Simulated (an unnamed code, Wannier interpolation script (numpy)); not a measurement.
# SnAs: Hall response under strain

Aim: follow the Hall conductivities of SnAs as the cell is strained.

Calculated with the unnamed code; PBE, plane waves, spinors with spin–orbit coupling; Wannier interpolation.

The database entry behind the starting cell differs from later determinations by our own check (an axis about 0.7 % short against later determinations), so it need not match the best structure at ambient conditions.

### 1. Starting point

Symmetry: Fm-3m, No. 225, cubic system. Conventional cell: a = 5.681 Å, b = 5.681 Å, c = 5.681 Å, α = 90.00°, β = 90.00°, γ = 90.00°. Nearest to Sn lie 6 As at 2.84 Å. As has 6 Sn at 2.84 Å nearest. Farther neighbours are not listed.

The cell is taken from the Crystallography Open Database. 

### 2. SCF on spinors, the unnamed code

Without spin–orbit coupling the spin Hall conductivity of a non-magnetic crystal vanishes, so the run uses two-component states. It also sets the energy scale for the windows of the Wannier step. A path through the zone is solved too, as a test for the model.

The input, input.yaml:

```yaml
crystal:
  lattice:
    - [0.0, 2.8405, 2.8405]
    - [2.8405, 0.0, 2.8405]
    - [2.8405, 2.8405, 0.0]
  atoms:
    - { symbol: Sn, position: [0.0, 0.0, 0.0] }
    - { symbol: As, position: [0.5, 0.5, 0.5] }
kpoints:
  mp_grid: { grid: [6, 6, 6] }
  band_path:
    path:
      - [0.0, 0.0, 0.0]
      - [0.5, 0.0, 0.5]
      - [0.625, 0.25, 0.625]
      - [0.375, 0.375, 0.75]
      - [0.0, 0.0, 0.0]
      - [0.5, 0.5, 0.5]
    npoints: 15
scf:
  occupations: { method: fermi_dirac, width: 0.05 }
  n_extra_bands: 9
  max_iter: 120
hamiltonian:
  xc: pbe
magnetization:
  noncollinear: true
  spin_orbit: true
output:
  write_bands: true
  eigenvalues: true
checkpoint:
  write: ck
```

Run with:

```sh
$ dft run input.yaml --threads 4 --pin off --max-ram 9216MiB --backend cpu --events-out ev --progress --plain --runs-dir out
```

Numbers of over 12 decimals in the logs are rounded to 6 here.

The log of the run:

```text
scf.n_extra_bands = 9 over 29 filled bands (N_el = 29.0): the run solves 38 bands
Engine: dft, x86_64-unknown-linux-gnu
Pseudopotentials: kind: paw_fr
Pseudopotential: Sn, paw_fr, valence charge 14, recommended cutoff 420 eV (normal), Sn.paw#standard-fr
Pseudopotential: As, paw_fr, valence charge 15, recommended cutoff 420 eV (normal), As.paw#standard-fr
Functional definition: PBE
[...]
k-point 0: bands = [... 25 lower, 10.0122, 10.4618, 10.4618, 10.4618, 10.4618, 16.5231, 16.5231, 17.3020, ... 5 higher]
  k-point 1: bands = [... 25 lower, 10.2003, 10.4953, 10.4953, 11.7430, 11.7430, 15.1524, 15.1524, 15.6605, ... 5 higher]
  k-point 2: bands = [... 25 lower, 10.4405, 10.6799, 10.6799, 12.3214, 12.3214, 13.4484, 13.4484, 13.8309, ... 5 higher]
  k-point 15: bands = [... 25 lower, 5.9466, 7.1556, 7.1556, 10.7760, 10.7760, 15.4922, 15.4922, 15.8555, ... 5 higher]
[key lines of the parts left out:]
SCF converged after 8 iterations
Magnetization: |M| = 0.0000 μB,  M = (+0.0000, +0.0000, +0.0000) μB
Free energy (F): -10882.655757 eV
Fermi energy:    11.164821 eV
```

Elapsed: 3.1 s, on 4 threads of Intel Xeon Platinum 8488C (Sapphire Rapids), shared host; peak memory 0.57 GiB.

This step gave:

```yaml
fermi_energy: 11.16 eV
```

The run, held to time reversal, converged; its Fermi energy lies at 11.16 eV on this program's zero.

### 3. The Wannier set

The dense sums are done on a tight-binding model made from this coarse mesh. The frozen window covers the Fermi energy, where the model has to be best; the outer window reaches high to give the trial orbitals states to project on.

Trial orbitals: Sn 5s, Sn 5p, As 4s and As 4p (16 spinor functions). The windows are counted from the Fermi energy of the run before: outer to 13.3 eV above it, frozen to 2.5 eV.

input.yaml, the sections that differ from step 2:

```yaml
kpoints:
  mp_grid: { grid: [6, 6, 6] }
checkpoint:
  read: ck
output:
  wannier:
    kmesh: [4, 4, 4]
    projections:
      - { species: Sn, l: s, shell: 5 }
      - { species: Sn, l: p, shell: 5 }
      - { species: As, l: s, shell: 4 }
      - { species: As, l: p, shell: 4 }
    seedname: w
    disentanglement: { window: [-2.06, 24.43], frozen_window: [-2.06, 13.62] }
# crystal, scf, hamiltonian, magnetization: as in step 2
```

The log of the run:

```text
[...]
Crystal: 2 atoms, lattice volume = 45.837 Å³
Basis set: ecut = 420 eV, 893 PW (Γ)
Bands: 38, of which v1, the nominal top of the filled ones, is band 29 counted from 1 (28 counted from 0)
Symmetry: 48 space group operations + 48 with time reversal
[...]
k-points: 16 of 216
Projection manifold: j_resolved (fully-relativistic pseudo-atomic orbitals)
[...]
k-point 0: bands = [... 25 lower, 10.0122, 10.4618, 10.4618, 10.4618, 10.4618, 16.5232, 16.5232, 17.3020, ... 5 higher]
  k-point 1: bands = [... 25 lower, 10.2003, 10.4953, 10.4953, 11.7430, 11.7430, 15.1524, 15.1524, 15.6605, ... 5 higher]
  k-point 2: bands = [... 25 lower, 10.4404, 10.6799, 10.6799, 12.3214, 12.3214, 13.4484, 13.4484, 13.8309, ... 5 higher]
  k-point 15: bands = [... 25 lower, 5.9466, 7.1556, 7.1556, 10.7760, 10.7760, 15.4922, 15.4922, 15.8555, ... 5 higher]
[key lines of the parts left out:]
SCF converged after 3 iterations
Magnetization: |M| = 0.0000 μB,  M = (+0.0000, +0.0000, +0.0000) μB
Free energy (F): -10882.655757 eV
Fermi energy:    11.164823 eV
```

It took 5.1 s on 4 threads; peak memory 0.62 GiB.

The run wrote the overlaps, projections and energies for the next step.

### 4. Sums over the zone

Now the model is summed over the zone. Several meshes show the convergence; the finer ones use the symmetry of the state to skip equivalent points.

A script picks the subspace from the projections, lowers the spread by a short descent, and takes spin and orbital operators from the orthonormalised projections. Pairs of states closer than 0.02 eV are damped in the spin and orbital sums (the key broadening serves the optics alone). Meshes are rounded to multiples of the Wannier mesh, and the results are averaged over the point group, which imposes its zeros and equalities. The tops of the windows are set anew from the energies on the Wannier mesh. 

The input, berry.in:

```
seed = w
model = projections
fermi_energy = 11.16482
temperature = 300
threads = 4
electrons = 9
meshes = 28 28 28  64 64 64  96 96 96
reduce_mesh = true
outer_window = -2.06 22.71
frozen_window = -2.06 13.87
subspace_iterations = 15
spread_steps = 150
start = atomic
broadening = 0.05
bands_file = bands.tsv
path = 0 0 0  0.5 0 0.5  0.625 0.25 0.625  0.375 0.375 0.75  0 0 0  0.5 0.5 0.5
check_window = 1.5
```

Run with:

```sh
$ python berry.py berry.in
```

The log of the run:

```text
Wannier interpolation of Berry-phase quantities

 bands 50, functions 16, k-points 64 (4 4 4), neighbours 8
 states in the outer window: 18 to 28; frozen: 10 to 14
 subspace: Omega_I = 23.0884 A^2 after 15 iterations; least singular value of the projections 4.19e-01; spread descent 14 steps; share on the trial orbitals 0.9975
 total spread 33.2510 A^2
   n      centre (A)                     spread (A^2)
   1    0.0000    0.0000    0.0000     1.5540
   2    0.0000    0.0000    0.0000     1.5540
   3    0.0000    0.0000    0.0000     2.6886
   4    0.0000    0.0000    0.0000     2.6886
   5    0.0000    0.0000    0.0000     2.6886
   6    0.0000    0.0000    0.0000     2.6886
[...]
sums are averaged over 96 operations of the point group (48 with time reversal)
 Fermi level of the model for 9 electrons at 300 K: 11.4619 eV (+297 meV from the typed one)

 bands on the path within 1.5 eV of the Fermi level: miss against the run's own, r.m.s. 23.6 meV, largest 75 meV (422 levels)
 model ready after 2 s

 anomalous Hall conductivity at the Fermi level (S/cm)
   mesh            T = 0: yz          zx          xy    |  T: yz          zx          xy       seconds   points summed
   28   28   28          0.0         0.0         0.0  |         0.0         0.0         0.0       2.8     21952
   64   64   64          0.0         0.0         0.0  |         0.0         0.0         0.0       1.7      9280
   96   96   96          0.0         0.0         0.0  |         0.0         0.0         0.0       3.4     26432
 mesh 28 28 28: spin Hall z:xy x:yz y:zx     120.8     120.8     120.8; orbital   -1061.6   -1061.6   -1061.6; Nernst   0.000   0.000   0.000
 mesh 64 64 64: spin Hall z:xy x:yz y:zx     120.9     120.9     120.9; orbital   -1060.7   -1060.7   -1060.7; Nernst   0.000   0.000   0.000
 mesh 96 96 96: spin Hall z:xy x:yz y:zx     120.9     120.9     120.9; orbital   -1061.0   -1061.0   -1061.0; Nernst   0.000   0.000   0.000
 largest part removed by the averaging on the shifted mesh 28 28 28 (noise of model and mesh): ahc 0, shc 1, ohc 2

 at the Fermi level, T = 300 K: states below 9.000, density of states 0.625 /eV a cell
[...]
plasma energies xx yy zz (eV):    8.723    8.723    8.723
[...]
spin Hall conductivity ((hbar/e) S/cm); rows current, columns field
   x         0.0        0.0        0.0
             0.0        0.0      120.9
             0.0     -120.9        0.0
   y         0.0        0.0     -120.9
             0.0        0.0        0.0
           120.9        0.0        0.0
   z         0.0      120.9        0.0
          -120.9        0.0        0.0
             0.0        0.0        0.0
 orbital (atom-centred) Hall conductivity ((hbar/e) S/cm); rows current, columns field
   x         0.0        0.0        0.0
             0.0        0.0    -1061.0
             0.0     1061.0        0.0
   y         0.0        0.0     1061.0
             0.0        0.0        0.0
         -1061.0        0.0        0.0
   z         0.0    -1061.0        0.0
          1061.0        0.0        0.0
             0.0        0.0        0.0
[...]
done after 10 s
```

Run time: 10 s. Hardware: 4 threads; peak memory 0.15 GiB; 33 s of CPU time.

The model's Fermi energy had to move by over 0.25 eV to hold the electrons, so its sums are not taken as properties.

Read from the output:

```yaml
least_singular_value_of_the_projections: 0.4189
miss_along_the_path_near_the_fermi_energy_r_m_s: 0.02356 eV
miss_along_the_path_near_the_fermi_energy_largest: 0.07475 eV
```

### 5. SCF on spinors, the unnamed code

The cell is changed (axial strain +0.040, counted from the unstrained cell), and the chain is run anew.

The cell differs from the one that the last finished run ended in (a 4.017 → 4.060 Å, b 4.017 → 4.060 Å, c 4.017 → 3.939 Å, α 60.0 → 61.0°, β 60.0 → 61.0°, γ 60.0 → 58.0°).

input.yaml, the sections that differ from step 3:

```yaml
crystal:
  lattice:
    - [0.0, 2.78533941, 2.95412]
    - [2.78533941, 0.0, 2.95412]
    - [2.78533941, 2.78533941, 0.0]
  atoms:
    - { symbol: Sn, position: [0.0, 0.0, 0.0] }
    - { symbol: As, position: [0.5, 0.5, 0.5] }
kpoints:
  mp_grid: { grid: [6, 6, 6] }
  band_path:
    path:
      - [0.0, 0.0, 0.0]
      - [0.0, 0.5, 0.5]
      - [0.25, 0.75, 0.5]
      - [0.0, 0.5, 0.0]
      - [0.0, 0.0, 0.0]
      - [0.5, 0.5, 0.0]
    npoints: 15
output:
  write_bands: true
  eigenvalues: true
checkpoint:
  write: ck
# scf, hamiltonian, magnetization: as in step 3
```

Run with:

```sh
$ dft run input.yaml --threads 4 --pin off --max-ram 9216MiB --backend cpu --events-out ev --progress --plain --runs-dir out
```

The log of the run:

```text
[...]
Crystal: 2 atoms, lattice volume = 45.837 Å³
Basis set: ecut = 420 eV, 909 PW (Γ)
Bands: 38, of which v1, the nominal top of the filled ones, is band 29 counted from 1 (28 counted from 0)
Symmetry: 16 space group operations + 16 with time reversal
[...]
k-points: 30 of 216
Projection manifold: j_resolved (fully-relativistic pseudo-atomic orbitals)
[...]
k-point 0: bands = [... 25 lower, 9.8651, 10.2224, 10.2224, 10.8556, 10.8556, 15.7922, 15.7922, 17.1950, ... 5 higher]
  k-point 1: bands = [... 25 lower, 10.1262, 10.5903, 10.5903, 11.7754, 11.7754, 14.5230, 14.5230, 15.8830, ... 5 higher]
  k-point 2: bands = [... 25 lower, 10.4449, 10.6801, 10.6801, 12.3032, 12.3032, 13.1715, 13.1715, 13.9924, ... 5 higher]
  k-point 29: bands = [... 25 lower, 6.4269, 8.0611, 8.0611, 8.3398, 8.3398, 14.3092, 14.3092, 19.0814, ... 5 higher]
[key lines of the parts left out:]
SCF converged after 8 iterations
Magnetization: |M| = 0.0000 μB,  M = (+0.0000, +0.0000, +0.0000) μB
Free energy (F): -10882.604608 eV
Fermi energy:    11.180872 eV
```

Run time: 3.9 s. Hardware: 4 threads; peak memory 0.61 GiB; 14 s of CPU time.

Numbers from this step:

```yaml
fermi_energy: 11.18 eV
```

The run, held to time reversal, converged; its Fermi energy lies at 11.18 eV on this program's zero.

### 6. The Wannier set

The Wannier step is made anew for this run.

Trial orbitals: Sn 5s, Sn 5p, As 4s and As 4p (16 spinor functions). The windows are counted from the Fermi energy of the run before: outer to 14.0 eV above it, frozen to 2.5 eV.

input.yaml, the sections that differ from step 5:

```yaml
kpoints:
  mp_grid: { grid: [6, 6, 6] }
checkpoint:
  read: ck
output:
  wannier:
    kmesh: [4, 4, 4]
    projections:
      - { species: Sn, l: s, shell: 5 }
      - { species: Sn, l: p, shell: 5 }
      - { species: As, l: s, shell: 4 }
      - { species: As, l: p, shell: 4 }
    seedname: w
    disentanglement: { window: [-2.07, 25.16], frozen_window: [-2.07, 13.71] }
# crystal, scf, hamiltonian, magnetization: as in step 5
```

The log of the run:

```text
[...]
Crystal: 2 atoms, lattice volume = 45.837 Å³
Basis set: ecut = 420 eV, 909 PW (Γ)
Bands: 38, of which v1, the nominal top of the filled ones, is band 29 counted from 1 (28 counted from 0)
Symmetry: 16 space group operations + 16 with time reversal
[...]
k-points: 30 of 216
Projection manifold: j_resolved (fully-relativistic pseudo-atomic orbitals)
[...]
k-point 0: bands = [... 25 lower, 9.8651, 10.2224, 10.2224, 10.8556, 10.8556, 15.7922, 15.7922, 17.1951, ... 5 higher]
  k-point 1: bands = [... 25 lower, 10.1262, 10.5903, 10.5903, 11.7754, 11.7754, 14.5231, 14.5231, 15.8830, ... 5 higher]
  k-point 2: bands = [... 25 lower, 10.4449, 10.6801, 10.6801, 12.3032, 12.3032, 13.1716, 13.1716, 13.9924, ... 5 higher]
  k-point 29: bands = [... 25 lower, 6.4270, 8.0611, 8.0611, 8.3398, 8.3398, 14.3093, 14.3093, 19.0814, ... 5 higher]
[key lines of the parts left out:]
SCF converged after 3 iterations
Magnetization: |M| = 0.0000 μB,  M = (+0.0000, +0.0000, +0.0000) μB
Free energy (F): -10882.604608 eV
Fermi energy:    11.180917 eV
```

Run time: 6.9 s. Hardware: 4 threads; peak memory 0.63 GiB.

The run wrote the overlaps, projections and energies for the next step.

### 7. Berry-phase sums

The script again builds its own model from the overlaps and sums it.

The input, berry.in:

```
seed = w
model = projections
fermi_energy = 11.18087
temperature = 300
threads = 4
electrons = 9
meshes = 28 28 28  64 64 64  96 96 96
reduce_mesh = true
outer_window = -2.07 23.07
frozen_window = -2.07 13.96
subspace_iterations = 15
spread_steps = 150
start = atomic
broadening = 0.05
bands_file = bands.tsv
path = 0 0 0  -0 0.5 0.5  0.25 0.75 0.5  0 0.5 0  0 0 0  0.5 0.5 0
check_window = 1.5
```

Run with:

```sh
$ python berry.py berry.in
```

The log of the run:

```text
Wannier interpolation of Berry-phase quantities

 bands 50, functions 16, k-points 64 (4 4 4), neighbours 10
 states in the outer window: 18 to 28; frozen: 10 to 14
 subspace: Omega_I = 23.0805 A^2 after 15 iterations; least singular value of the projections 3.95e-01; spread descent 14 steps; share on the trial orbitals 0.9966
 total spread 33.2266 A^2
   n      centre (A)                     spread (A^2)
   1    0.0000    0.0000    0.0000     1.5485
   2    0.0000    0.0000    0.0000     1.5485
   3    0.0000    0.0000    0.0000     2.6891
   4    0.0000    0.0000    0.0000     2.6891
   5    0.0000    0.0000    0.0000     2.6852
   6    0.0000    0.0000    0.0000     2.6852
[...]
sums are averaged over 32 operations of the point group (16 with time reversal)
 Fermi level of the model for 9 electrons at 300 K: 11.4693 eV (+288 meV from the typed one)

 bands on the path within 1.5 eV of the Fermi level: miss against the run's own, r.m.s. 33.6 meV, largest 153 meV (448 levels)
 model ready after 3 s

 anomalous Hall conductivity at the Fermi level (S/cm)
   mesh            T = 0: yz          zx          xy    |  T: yz          zx          xy       seconds   points summed
   28   28   28          0.0         0.0         0.0  |         0.0         0.0         0.0       2.7     21952
   64   64   64          0.0         0.0         0.0  |         0.0         0.0         0.0       2.9     22336
   96   96   96          0.0         0.0         0.0  |         0.0         0.0         0.0       8.1     68032
 mesh 28 28 28: spin Hall z:xy x:yz y:zx     110.6     128.5     132.3; orbital   -1098.6    -991.0   -1036.5; Nernst   0.000   0.000   0.000
 mesh 64 64 64: spin Hall z:xy x:yz y:zx     110.6     128.8     132.7; orbital   -1100.3    -994.5   -1038.5; Nernst   0.000   0.000   0.000
 mesh 96 96 96: spin Hall z:xy x:yz y:zx     110.5     128.8     132.7; orbital   -1101.4    -993.8   -1038.1; Nernst   0.000   0.000   0.000
 largest part removed by the averaging on the shifted mesh 28 28 28 (noise of model and mesh): ahc 0, shc 1, ohc 4

 at the Fermi level, T = 300 K: states below 9.000, density of states 0.656 /eV a cell
[...]
plasma energies xx yy zz (eV):    9.050    9.050    8.123
[...]
spin Hall conductivity ((hbar/e) S/cm); rows current, columns field
   x         0.0        0.0        0.0
             0.0        0.0      128.8
             0.0     -132.7        0.0
   y         0.0        0.0     -128.8
             0.0        0.0        0.0
           132.7        0.0        0.0
   z         0.0      110.5        0.0
          -110.5        0.0        0.0
             0.0        0.0        0.0
 orbital (atom-centred) Hall conductivity ((hbar/e) S/cm); rows current, columns field
   x         0.0        0.0        0.0
             0.0        0.0     -993.8
             0.0     1038.1        0.0
   y         0.0        0.0      993.8
             0.0        0.0        0.0
         -1038.1        0.0        0.0
   z         0.0    -1101.4        0.0
          1101.4        0.0        0.0
             0.0        0.0        0.0
[...]
done after 17 s
```

Elapsed: 17 s, on 4 threads; peak memory 0.18 GiB; 62 s of CPU time.

The model's Fermi energy had to move by over 0.25 eV to hold the electrons, so its sums are not taken as properties.

Numbers from this step:

```yaml
least_singular_value_of_the_projections: 0.3953
miss_along_the_path_near_the_fermi_energy_r_m_s: 0.03364 eV
miss_along_the_path_near_the_fermi_energy_largest: 0.1525 eV
```

### 8. The state with spin–orbit coupling, the unnamed code

The cell is changed (axial strain +0.080, counted from the unstrained cell), and the chain is run anew.

The cell differs from the one that the last finished run ended in (a 4.060 → 4.109 Å, b 4.060 → 4.109 Å, c 3.939 → 3.865 Å, α 61.0 → 61.9°, β 61.0 → 61.9°, γ 58.0 → 56.1°).

input.yaml, the sections that differ from step 6:

```yaml
crystal:
  lattice:
    - [0.0, 2.7332724, 3.06774]
    - [2.7332724, 0.0, 3.06774]
    - [2.7332724, 2.7332724, 0.0]
  atoms:
    - { symbol: Sn, position: [0.0, 0.0, 0.0] }
    - { symbol: As, position: [0.5, 0.5, 0.5] }
kpoints:
  mp_grid: { grid: [7, 7, 7] }
  band_path:
    path:
      - [0.0, 0.0, 0.0]
      - [0.0, 0.5, 0.5]
      - [0.25, 0.75, 0.5]
      - [0.0, 0.5, 0.0]
      - [0.0, 0.0, 0.0]
      - [0.5, 0.5, 0.0]
    npoints: 15
output:
  write_bands: true
  eigenvalues: true
checkpoint:
  write: ck
# scf, hamiltonian, magnetization: as in step 6
```

Run with:

```sh
$ dft run input.yaml --threads 4 --pin off --max-ram 9216MiB --backend cpu --events-out ev --progress --plain --runs-dir out
```

The log of the run:

```text
[...]
Crystal: 2 atoms, lattice volume = 45.837 Å³
Basis set: ecut = 420 eV, 927 PW (Γ)
Bands: 38, of which v1, the nominal top of the filled ones, is band 29 counted from 1 (28 counted from 0)
Symmetry: 16 space group operations + 16 with time reversal
[...]
k-points: 40 of 343
Projection manifold: j_resolved (fully-relativistic pseudo-atomic orbitals)
[...]
k-point 0: bands = [... 25 lower, 9.6439, 9.9928, 9.9928, 11.2217, 11.2217, 14.9126, 14.9126, 16.9295, ... 5 higher]
  k-point 1: bands = [... 25 lower, 9.9313, 10.7111, 10.7111, 11.6767, 11.6767, 13.9990, 13.9990, 16.5661, ... 5 higher]
  k-point 2: bands = [... 25 lower, 10.3072, 10.6401, 10.6401, 12.2811, 12.2811, 12.9661, 12.9661, 14.8070, ... 5 higher]
  k-point 39: bands = [... 25 lower, 5.7667, 8.5370, 8.5370, 9.4676, 9.4676, 15.2467, 15.2467, 18.1875, ... 5 higher]
[key lines of the parts left out:]
SCF converged after 8 iterations
Magnetization: |M| = 0.0000 μB,  M = (+0.0000, +0.0000, +0.0000) μB
Free energy (F): -10882.489704 eV
Fermi energy:    11.366792 eV
```

Elapsed: 4.2 s, on 4 threads; peak memory 0.62 GiB.

Numbers from this step:

```yaml
fermi_energy: 11.37 eV
```

The run, held to time reversal, converged; its Fermi energy lies at 11.37 eV on this program's zero.

(Continued in part 2 of 2.)

[Logs and program files are shortened in this print: banners, set-up blocks, solver, clock and traceback lines can be left out without a mark of their own.]

[Logs are printed without paths, hosts, clocks, repeated set-up lines and the standing remarks that a program may print on its own settings, such as how far it seeks lower states.]

[Hosts, paths, dates, database ids (printed as entryN), source tags and the programs' standing remarks are cut or masked in the printed files.]

[Where a cell is said to come from a database of computed structures, the database is the Materials Project.]

[Lattice constants of own cells that a recipe calls measured were typed without a cited source.]
